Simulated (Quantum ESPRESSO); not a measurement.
# KBr: band edges, effective masses and transport, part 2 of 4

Aim: where do the bands of KBr have their extrema, how heavy are electrons and holes, and what Seebeck coefficient follows?

Quantum ESPRESSO 7.5; DFT PBE, scalar-relativistic, plane waves, PseudoDojo norm-conserving pseudopotentials, table sr-pbe-0.4.1-standard.

So far, gap on the ground-state mesh (eV): step 2 (a first look on a coarse mesh) 4.44.

### Step 3. Ground state

The self-consistent density of the unstrained cell, on which its band runs build.

The input, scf.in:

```
 &control
    calculation='scf',
    prefix='x',
    outdir='./tmp',
    pseudo_dir='./pseudo',
    tprnfor=.true.,
    tstress=.true.,
 /
 &system
    ibrav=0,
    nat=2,
    ntyp=2,
    ecutwfc=74.0,
    occupations='fixed',
    nbnd=10,
 /
 &electrons
    conv_thr=1.0d-12,
    mixing_beta=0.7,
    electron_maxstep=100,
 /
ATOMIC_SPECIES
 K      39.0983  K.upf
 Br     79.9040  Br.upf
CELL_PARAMETERS angstrom
     0.000000000    3.300000000    3.300000000
     3.300000000    0.000000000    3.300000000
     3.300000000    3.300000000    0.000000000
ATOMIC_POSITIONS crystal
 K      0.000000000   0.000000000   0.000000000
 Br     0.500000000   0.500000000   0.500000000
K_POINTS automatic
 6 6 6 0 0 0
```

Launch:

```
OMP_NUM_THREADS=1 mpirun -n 4 pw.x -nk 4 -in scf.in > scf.out
```

Output:

```text
[banner, memory and clock lines left out]
Program PWSCF v.7.5

     Message from routine setup:
     using ibrav=0 with symmetry is DISCOURAGED, use correct ibrav instead

     G-vector sticks info

     bravais-lattice index     =            0
     lattice parameter (alat)  =       8.8192  a.u.
     unit-cell volume          =     485.0298 (a.u.)^3
     number of atoms/cell      =            2
     number of atomic types    =            2
     number of electrons       =        16.00
     number of Kohn-Sham states=           10
     kinetic-energy cutoff     =      74.0000  Ry
     charge density cutoff     =     296.0000  Ry
     scf convergence threshold =      1.0E-12
     mixing beta               =       0.7000
     number of iterations used =            8  plain     mixing
     Exchange-correlation= PBE
                           (   1   4   3   4   0   0   0)

     celldm(1)=   8.819172  celldm(2)=   0.000000  celldm(3)=   0.000000
     celldm(4)=   0.000000  celldm(5)=   0.000000  celldm(6)=   0.000000

     crystal axes: (cart. coord. in units of alat)
               a(1) = (   0.000000   0.707107   0.707107 )
               a(2) = (   0.707107   0.000000   0.707107 )
               a(3) = (   0.707107   0.707107   0.000000 )

     reciprocal axes: (cart. coord. in units 2 pi/alat)
               b(1) = ( -0.707107  0.707107  0.707107 )
               b(2) = (  0.707107 -0.707107  0.707107 )
               b(3) = (  0.707107  0.707107 -0.707107 )

     PseudoPot. # 1 for K  read from file:
     ./pseudo/K.upf
     Pseudo is Norm-conserving + core correction, Zval =  9.0
     Using radial grid of 2222 points,  6 beta functions with:
                l(1) =   0
                l(2) =   0
                l(3) =   1
                l(4) =   1
                l(5) =   2
                l(6) =   2

     PseudoPot. # 2 for Br read from file:
     ./pseudo/Br.upf
     Pseudo is Norm-conserving + core correction, Zval =  7.0
     Using radial grid of 1098 points,  6 beta functions with:
                l(1) =   0
                l(2) =   0
                l(3) =   1
                l(4) =   1
                l(5) =   2
                l(6) =   2

     atomic species   valence    mass     pseudopotential
     K                 9.00    39.09830     K ( 1.00)
     Br                7.00    79.90400     Br( 1.00)

     48 Sym. Ops., with inversion, found

   Cartesian axes

     site n.     atom                  positions (alat units)
         1        K      tau(   1) = (   0.0000000   0.0000000   0.0000000  )
         2        Br     tau(   2) = (   0.7071068   0.7071068   0.7071068  )

     number of k points=    16
                       cart. coord. in units 2pi/alat
        k(    1) = (   0.0000000   0.0000000   0.0000000), wk =   0.0092593
        k(    2) = (   0.1178511   0.1178511  -0.1178511), wk =   0.0740741
        k(    3) = (   0.2357023   0.2357023  -0.2357023), wk =   0.0740741
        k(    4) = (  -0.3535534  -0.3535534   0.3535534), wk =   0.0370370
        k(    5) = (   0.2357023   0.0000000  -0.0000000), wk =   0.0555556
        k(    6) = (   0.3535534   0.1178511  -0.1178511), wk =   0.2222222
        k(    7) = (  -0.2357023  -0.4714045   0.4714045), wk =   0.2222222
        k(    8) = (  -0.1178511  -0.3535534   0.3535534), wk =   0.2222222
        k(    9) = (   0.0000000  -0.2357023   0.2357023), wk =   0.1111111
        k(   10) = (   0.4714045   0.0000000  -0.0000000), wk =   0.0555556
        k(   11) = (  -0.1178511  -0.5892557   0.5892557), wk =   0.2222222
        k(   12) = (  -0.0000000  -0.4714045   0.4714045), wk =   0.1111111
        k(   13) = (  -0.7071068   0.0000000   0.0000000), wk =   0.0277778
        k(   14) = (  -0.2357023  -0.4714045   0.7071068), wk =   0.2222222
        k(   15) = (  -0.1178511  -0.3535534   0.5892557), wk =   0.2222222
        k(   16) = (  -0.7071068   0.2357023   0.0000000), wk =   0.1111111

     Dense  grid:    41655 G-vectors     FFT dimensions: (  50,  50,  50)

     Initial potential from superposition of free atoms

     starting charge      15.9807, renormalised to      16.0000
     Starting wfcs are    9 randomized atomic wfcs +    1 random wfcs

     per-process dynamical memory:    31.8 Mb

     Self-consistent Calculation

     iteration #  1     ecut=    74.00 Ry     beta= 0.70
     Davidson diagonalization with overlap
     ethr =  1.00E-02,  avg # of iterations =  5.9

     Threshold (ethr) on eigenvalues was too large:
     Diagonalizing with lowered threshold

     Davidson diagonalization with overlap
     ethr =  3.09E-04,  avg # of iterations =  4.1

     total energy              =     -91.82054462 Ry
     estimated scf accuracy    <       0.04712747 Ry

     iteration #  2     ecut=    74.00 Ry     beta= 0.70
     Davidson diagonalization with overlap
     ethr =  2.95E-04,  avg # of iterations =  2.6

     total energy              =     -91.83408166 Ry
     estimated scf accuracy    <       0.00871333 Ry

     iteration #  3     ecut=    74.00 Ry     beta= 0.70
     Davidson diagonalization with overlap
     ethr =  5.45E-05,  avg # of iterations =  5.1

     total energy              =     -91.83612961 Ry
     estimated scf accuracy    <       0.00022026 Ry

     iteration #  4     ecut=    74.00 Ry     beta= 0.70
     Davidson diagonalization with overlap
     ethr =  1.38E-06,  avg # of iterations =  6.8

     total energy              =     -91.83626741 Ry
     estimated scf accuracy    <       0.00001175 Ry

     iteration #  5     ecut=    74.00 Ry     beta= 0.70
     Davidson diagonalization with overlap
     ethr =  7.34E-08,  avg # of iterations =  3.0

     total energy              =     -91.83627220 Ry
     estimated scf accuracy    <       0.00000030 Ry

     iteration #  6     ecut=    74.00 Ry     beta= 0.70
     Davidson diagonalization with overlap
     ethr =  1.91E-09,  avg # of iterations =  3.9

     total energy              =     -91.83627244 Ry
     estimated scf accuracy    <       0.00000010 Ry

     iteration #  7     ecut=    74.00 Ry     beta= 0.70
     Davidson diagonalization with overlap
     ethr =  5.97E-10,  avg # of iterations =  2.0

     total energy              =     -91.83627247 Ry
     estimated scf accuracy    <          8.5E-09 Ry

     iteration #  8     ecut=    74.00 Ry     beta= 0.70
     Davidson diagonalization with overlap
     ethr =  5.28E-11,  avg # of iterations =  2.5

     total energy              =     -91.83627247 Ry
     estimated scf accuracy    <          4.0E-09 Ry

     iteration #  9     ecut=    74.00 Ry     beta= 0.70
     Davidson diagonalization with overlap
     ethr =  2.50E-11,  avg # of iterations =  2.2

     total energy              =     -91.83627247 Ry
     estimated scf accuracy    <          6.0E-12 Ry

     iteration # 10     ecut=    74.00 Ry     beta= 0.70
     Davidson diagonalization with overlap
     ethr =  1.00E-13,  avg # of iterations =  5.4

     total energy              =     -91.83627247 Ry
     estimated scf accuracy    <          1.2E-12 Ry

     iteration # 11     ecut=    74.00 Ry     beta= 0.70
     Davidson diagonalization with overlap
     ethr =  1.00E-13,  avg # of iterations =  1.0

     End of self-consistent calculation

          k = 0.0000 0.0000 0.0000 (  5161 PWs)   bands (ev):

   -26.6619 -11.1780 -10.1388 -10.1388 -10.1388   1.1165   1.1165   1.1165
     5.5524   8.7245

          k = 0.1179 0.1179-0.1179 (  5183 PWs)   bands (ev):

   -26.6605 -11.2290 -10.1402 -10.1402 -10.0705   0.7515   1.0279   1.0279
     6.2080   8.5846

          k = 0.2357 0.2357-0.2357 (  5237 PWs)   bands (ev):

   -26.6577 -11.3163 -10.1430 -10.1430  -9.9476   0.1794   0.8617   0.8617
     7.3162   8.8368

          k =-0.3536-0.3536 0.3536 (  5210 PWs)   bands (ev):

   -26.6563 -11.3548 -10.1444 -10.1444  -9.8910  -0.0603   0.7834   0.7834
     7.7072   9.3511

          k = 0.2357 0.0000-0.0000 (  5189 PWs)   bands (ev):

   -26.6600 -11.2238 -10.1477 -10.1477 -10.0646   0.6635   1.0300   1.0300
     6.3487   8.1010

          k = 0.3536 0.1179-0.1179 (  5204 PWs)   bands (ev):

   -26.6577 -11.2604 -10.1536 -10.1519 -10.0111   0.3217   0.8615   0.9107
     7.2904   8.0064

          k =-0.2357-0.4714 0.4714 (  5205 PWs)   bands (ev):

   -26.6559 -11.2977 -10.1614 -10.1520  -9.9551   0.0944   0.7014   0.7952
     7.8889   8.9254

          k =-0.1179-0.3536 0.3536 (  5206 PWs)   bands (ev):

   -26.6563 -11.3017 -10.1678 -10.1445  -9.9479   0.1294   0.7389   0.7924
     7.8780   8.8421

          k = 0.0000-0.2357 0.2357 (  5216 PWs)   bands (ev):

   -26.6586 -11.2694 -10.1577 -10.1387 -10.0032   0.4194   0.9058   0.9210
     7.0024   8.3863

          k = 0.4714 0.0000-0.0000 (  5193 PWs)   bands (ev):

   -26.6564 -11.1827 -10.1656 -10.1656 -10.1019   0.2982   0.8890   0.8890
     7.2921   7.6692

          k =-0.1179-0.5893 0.5893 (  5235 PWs)   bands (ev):

   -26.6550 -11.1639 -10.1978 -10.1672 -10.0997   0.3115   0.6892   0.8193
     7.4083   8.5646

          k =-0.0000-0.4714 0.4714 (  5210 PWs)   bands (ev):

   -26.6550 -11.2275 -10.2029 -10.1566 -10.0146   0.3231   0.5070   0.7717
     8.0893   9.1740

          k =-0.7071 0.0000 0.0000 (  5218 PWs)   bands (ev):

   -26.6546 -11.0808 -10.2292 -10.1747 -10.1747   0.3048   0.8316   0.8316
     6.9865   8.3192

          k =-0.2357-0.4714 0.7071 (  5227 PWs)   bands (ev):

   -26.6559 -11.2395 -10.1780 -10.1600 -10.0158   0.2529   0.7426   0.7730
     7.9606   8.1822

          k =-0.1179-0.3536 0.5893 (  5220 PWs)   bands (ev):

   -26.6550 -11.2276 -10.1876 -10.1745 -10.0120   0.2910   0.5893   0.7205
     8.3259   8.7057

          k =-0.7071 0.2357 0.0000 (  5214 PWs)   bands (ev):

   -26.6546 -11.1550 -10.2155 -10.1882 -10.0741   0.4103   0.6408   0.6690
     7.7159   9.0427

     highest occupied, lowest unoccupied level (ev):     1.1165    5.5524

!    total energy              =     -91.83627247 Ry
     estimated scf accuracy    <          1.6E-13 Ry

     The total energy is the sum of the following terms:
     one-electron contribution =     -29.06538027 Ry
     hartree contribution      =      19.28292666 Ry
     xc contribution           =     -23.25594369 Ry
     ewald contribution        =     -58.79787517 Ry

     convergence has been achieved in  11 iterations

     Forces acting on atoms (cartesian axes, Ry/au):

     atom    1 type  1   force =    -0.00000000   -0.00000000    0.00000000
     atom    2 type  2   force =     0.00000000    0.00000000    0.00000000

     Total force =     0.000000     Total SCF correction =     0.000000

     Computing stress (Cartesian axis) and pressure

          total   stress  (Ry/bohr**3)                   (kbar)     P=        7.02
   0.00004773  -0.00000000   0.00000000            7.02       -0.00        0.00
  -0.00000000   0.00004773   0.00000000           -0.00        7.02        0.00
   0.00000000   0.00000000   0.00004773            0.00        0.00        7.02

     XML data file, charge density, pseudopotentials, collected wavefunctions
```

It took 7.2 s on 4 MPI ranks of Arm Neoverse V1, shared host; peak memory 0.09 GiB; 28 s of CPU time.

Numbers from this step:

```yaml
pressure: 0.702 GPa
gap_on_the_ground_state_mesh: 4.436 eV
```

At this level the gap is 4.44 eV on the k-mesh of the self-consistent run, which can miss the band edges.

### Step 4. Bands over the whole zone

A mesh of 18×18×18 points at fixed density shows where the extrema lie and feeds the interpolation.

The input, nscf.in:

```
 &control
  verbosity = 'high'
    calculation='nscf',
    prefix='x',
    outdir='./tmp',
    pseudo_dir='./pseudo',
 /
 &system
  nbnd = 16
    ibrav=0,
    nat=2,
    ntyp=2,
    ecutwfc=74.0,
    occupations='fixed',
 /
 &electrons
  diago_full_acc = .true.
  diago_thr_init = 1.0d-9
    conv_thr=1.0d-12,
    mixing_beta=0.7,
    electron_maxstep=100,
 /
ATOMIC_SPECIES
 K      39.0983  K.upf
 Br     79.9040  Br.upf
CELL_PARAMETERS angstrom
     0.000000000    3.300000000    3.300000000
     3.300000000    0.000000000    3.300000000
     3.300000000    3.300000000    0.000000000
ATOMIC_POSITIONS crystal
 K      0.000000000   0.000000000   0.000000000
 Br     0.500000000   0.500000000   0.500000000
K_POINTS automatic
 18 18 18 0 0 0
```

Launch:

```
OMP_NUM_THREADS=1 mpirun -n 4 pw.x -nk 4 -in nscf.in > nscf.out
```

Output:

```text
[banner, memory and clock lines left out]
Program PWSCF v.7.5

     Atomic positions and unit cell read from directory:
     ./tmp/x.save/

     Message from routine setup:
     using ibrav=0 with symmetry is DISCOURAGED, use correct ibrav instead

     G-vector sticks info

     bravais-lattice index     =            0
     lattice parameter (alat)  =       8.8192  a.u.
     unit-cell volume          =     485.0298 (a.u.)^3
     number of atoms/cell      =            2
     number of atomic types    =            2
     number of electrons       =        16.00
     number of Kohn-Sham states=           16
     kinetic-energy cutoff     =      74.0000  Ry
     charge density cutoff     =     296.0000  Ry
     Exchange-correlation= PBE
                           (   1   4   3   4   0   0   0)

     celldm(1)=   8.819172  celldm(2)=   0.000000  celldm(3)=   0.000000
     celldm(4)=   0.000000  celldm(5)=   0.000000  celldm(6)=   0.000000

     crystal axes: (cart. coord. in units of alat)
               a(1) = (   0.000000   0.707107   0.707107 )
               a(2) = (   0.707107   0.000000   0.707107 )
               a(3) = (   0.707107   0.707107   0.000000 )

     reciprocal axes: (cart. coord. in units 2 pi/alat)
               b(1) = ( -0.707107  0.707107  0.707107 )
               b(2) = (  0.707107 -0.707107  0.707107 )
               b(3) = (  0.707107  0.707107 -0.707107 )

     PseudoPot. # 1 for K  read from file:
     ./pseudo/K.upf
     Pseudo is Norm-conserving + core correction, Zval =  9.0
     Using radial grid of 2222 points,  6 beta functions with:
                l(1) =   0
                l(2) =   0
                l(3) =   1
                l(4) =   1
                l(5) =   2
                l(6) =   2

     PseudoPot. # 2 for Br read from file:
     ./pseudo/Br.upf
     Pseudo is Norm-conserving + core correction, Zval =  7.0
     Using radial grid of 1098 points,  6 beta functions with:
                l(1) =   0
                l(2) =   0
                l(3) =   1
                l(4) =   1
                l(5) =   2
                l(6) =   2

     atomic species   valence    mass     pseudopotential
     K                 9.00    39.09830     K ( 1.00)
     Br                7.00    79.90400     Br( 1.00)

     48 Sym. Ops., with inversion, found

   Cartesian axes

     site n.     atom                  positions (alat units)
         1        K      tau(   1) = (   0.0000000   0.0000000   0.0000000  )
         2        Br     tau(   2) = (   0.7071068   0.7071068   0.7071068  )

   Crystallographic axes

     site n.     atom                  positions (cryst. coord.)
         1        K      tau(   1) = (  0.0000000  0.0000000  0.0000000  )
         2        Br     tau(   2) = (  0.5000000  0.5000000  0.5000000  )

     number of k points=   195
                       cart. coord. in units 2pi/alat
        k(    1) = (   0.0000000   0.0000000   0.0000000), wk =   0.0003429
        k(    2) = (   0.0392837   0.0392837  -0.0392837), wk =   0.0027435
        k(    3) = (   0.0785674   0.0785674  -0.0785674), wk =   0.0027435
        k(    4) = (   0.1178511   0.1178511  -0.1178511), wk =   0.0027435
        k(    5) = (   0.1571348   0.1571348  -0.1571348), wk =   0.0027435
        k(    6) = (   0.1964186   0.1964186  -0.1964186), wk =   0.0027435
        [...]

                       cryst. coord.
        k(    1) = (   0.0000000   0.0000000   0.0000000), wk =   0.0003429
        k(    2) = (  -0.0000000  -0.0000000   0.0555556), wk =   0.0027435
        k(    3) = (  -0.0000000  -0.0000000   0.1111111), wk =   0.0027435
        k(    4) = (   0.0000000   0.0000000   0.1666667), wk =   0.0027435
        k(    5) = (  -0.0000000  -0.0000000   0.2222222), wk =   0.0027435
        k(    6) = (  -0.0000000  -0.0000000   0.2777778), wk =   0.0027435
        [...]

     Dense  grid:    41655 G-vectors     FFT dimensions: (  50,  50,  50)

     Dynamical RAM for                 wfc:       1.27 MB

     Dynamical RAM for     wfc (w. buffer):       1.27 MB

     Dynamical RAM for           str. fact:       1.27 MB

     Dynamical RAM for           local pot:       0.00 MB

     Dynamical RAM for          nlocal pot:       2.86 MB

     Dynamical RAM for                qrad:       2.76 MB

     Dynamical RAM for          rho,v,vnew:       4.77 MB

     Dynamical RAM for           G-vectors:       2.70 MB

     Dynamical RAM for          h,s,v(r/c):       0.05 MB

     Dynamical RAM for          <psi|beta>:       0.01 MB

     Dynamical RAM for                 psi:       2.55 MB

     Dynamical RAM for                hpsi:       2.55 MB

     Dynamical RAM for      wfcinit/wfcrot:       2.55 MB

     The potential is recalculated from file :
     ./tmp/x.save/charge-density

     Starting wfcs are    9 randomized atomic wfcs +    7 random wfcs

     Band Structure Calculation
     Davidson diagonalization with overlap

     Computing kpt #:     1  of    49 on this pool

     Computing kpt #:     2  of    49 on this pool

     Computing kpt #:     3  of    49 on this pool

     Computing kpt #:     4  of    49 on this pool

     Computing kpt #:     5  of    49 on this pool

     Computing kpt #:     6  of    49 on this pool

     Computing kpt #:     7  of    49 on this pool

     Computing kpt #:     8  of    49 on this pool

     Computing kpt #:     9  of    49 on this pool

     Computing kpt #:    10  of    49 on this pool

     Computing kpt #:    11  of    49 on this pool

     Computing kpt #:    12  of    49 on this pool

     Computing kpt #:    13  of    49 on this pool

     Computing kpt #:    14  of    49 on this pool

     Computing kpt #:    15  of    49 on this pool

     Computing kpt #:    16  of    49 on this pool

[...]
Computing kpt #:    42  of    49 on this pool

     Computing kpt #:    43  of    49 on this pool

     Computing kpt #:    44  of    49 on this pool

     Computing kpt #:    45  of    49 on this pool

     Computing kpt #:    46  of    49 on this pool

     Computing kpt #:    47  of    49 on this pool

     Computing kpt #:    48  of    49 on this pool

     Computing kpt #:    49  of    49 on this pool

     ethr =  1.00E-09,  avg # of iterations = 55.7

     End of band structure calculation

          k = 0.0000 0.0000 0.0000 (  5161 PWs)   bands (ev):

   -26.6619 -11.1780 -10.1388 -10.1388 -10.1388   1.1165   1.1165   1.1165
     5.5524   8.7245   8.7245   8.7245   9.5431   9.5431  12.7130  16.0226

          k = 0.0393 0.0393-0.0393 (  5143 PWs)   bands (ev):

   -26.6617 -11.1845 -10.1390 -10.1390 -10.1303   1.0681   1.1056   1.1056
     5.6352   8.6985   8.7616   8.7616   9.5835   9.5835  12.8299  15.6747

          k = 0.0786 0.0786-0.0786 (  5143 PWs)   bands (ev):

   -26.6612 -11.2026 -10.1395 -10.1395 -10.1061   0.9362   1.0745   1.0745
     5.8672   8.6385   8.8708   8.8708   9.7032   9.7032  13.1518  15.0745

          k = 0.1179 0.1179-0.1179 (  5183 PWs)   bands (ev):

   -26.6605 -11.2290 -10.1402 -10.1402 -10.0705   0.7515   1.0279   1.0279
     6.2080   8.5846   9.0474   9.0474   9.8976   9.8976  13.5595  14.5207

     [... levels at further points cut ...]
          k =-0.7071 0.3143-0.0000 (  5210 PWs)   bands (ev):

   -26.6546 -11.1744 -10.2066 -10.1971 -10.0469   0.4868   0.5762   0.5875
     8.2219   8.8028   9.3303  10.1482  11.5998  11.8527  12.3016  12.6549

     highest occupied, lowest unoccupied level (ev):     1.1165    5.5524

     XML data file, pseudopotentials, collected wavefunctions
```

Run time: 77 s. Hardware: 4 MPI ranks; peak memory 0.08 GiB.

This step gave:

* gap on the band mesh: 4.436 eV

[end of part 2 of 4]

[Launcher and loader lines and one remark on files are left out of these logs.]

[Logs are printed without paths, hosts, clocks, repeated set-up lines and the standing remarks that a program may print on its own settings, such as how far it seeks lower states.]

[Hosts, paths, dates, database ids (printed as entryN), source tags and the programs' standing remarks are cut or masked in the printed files.]
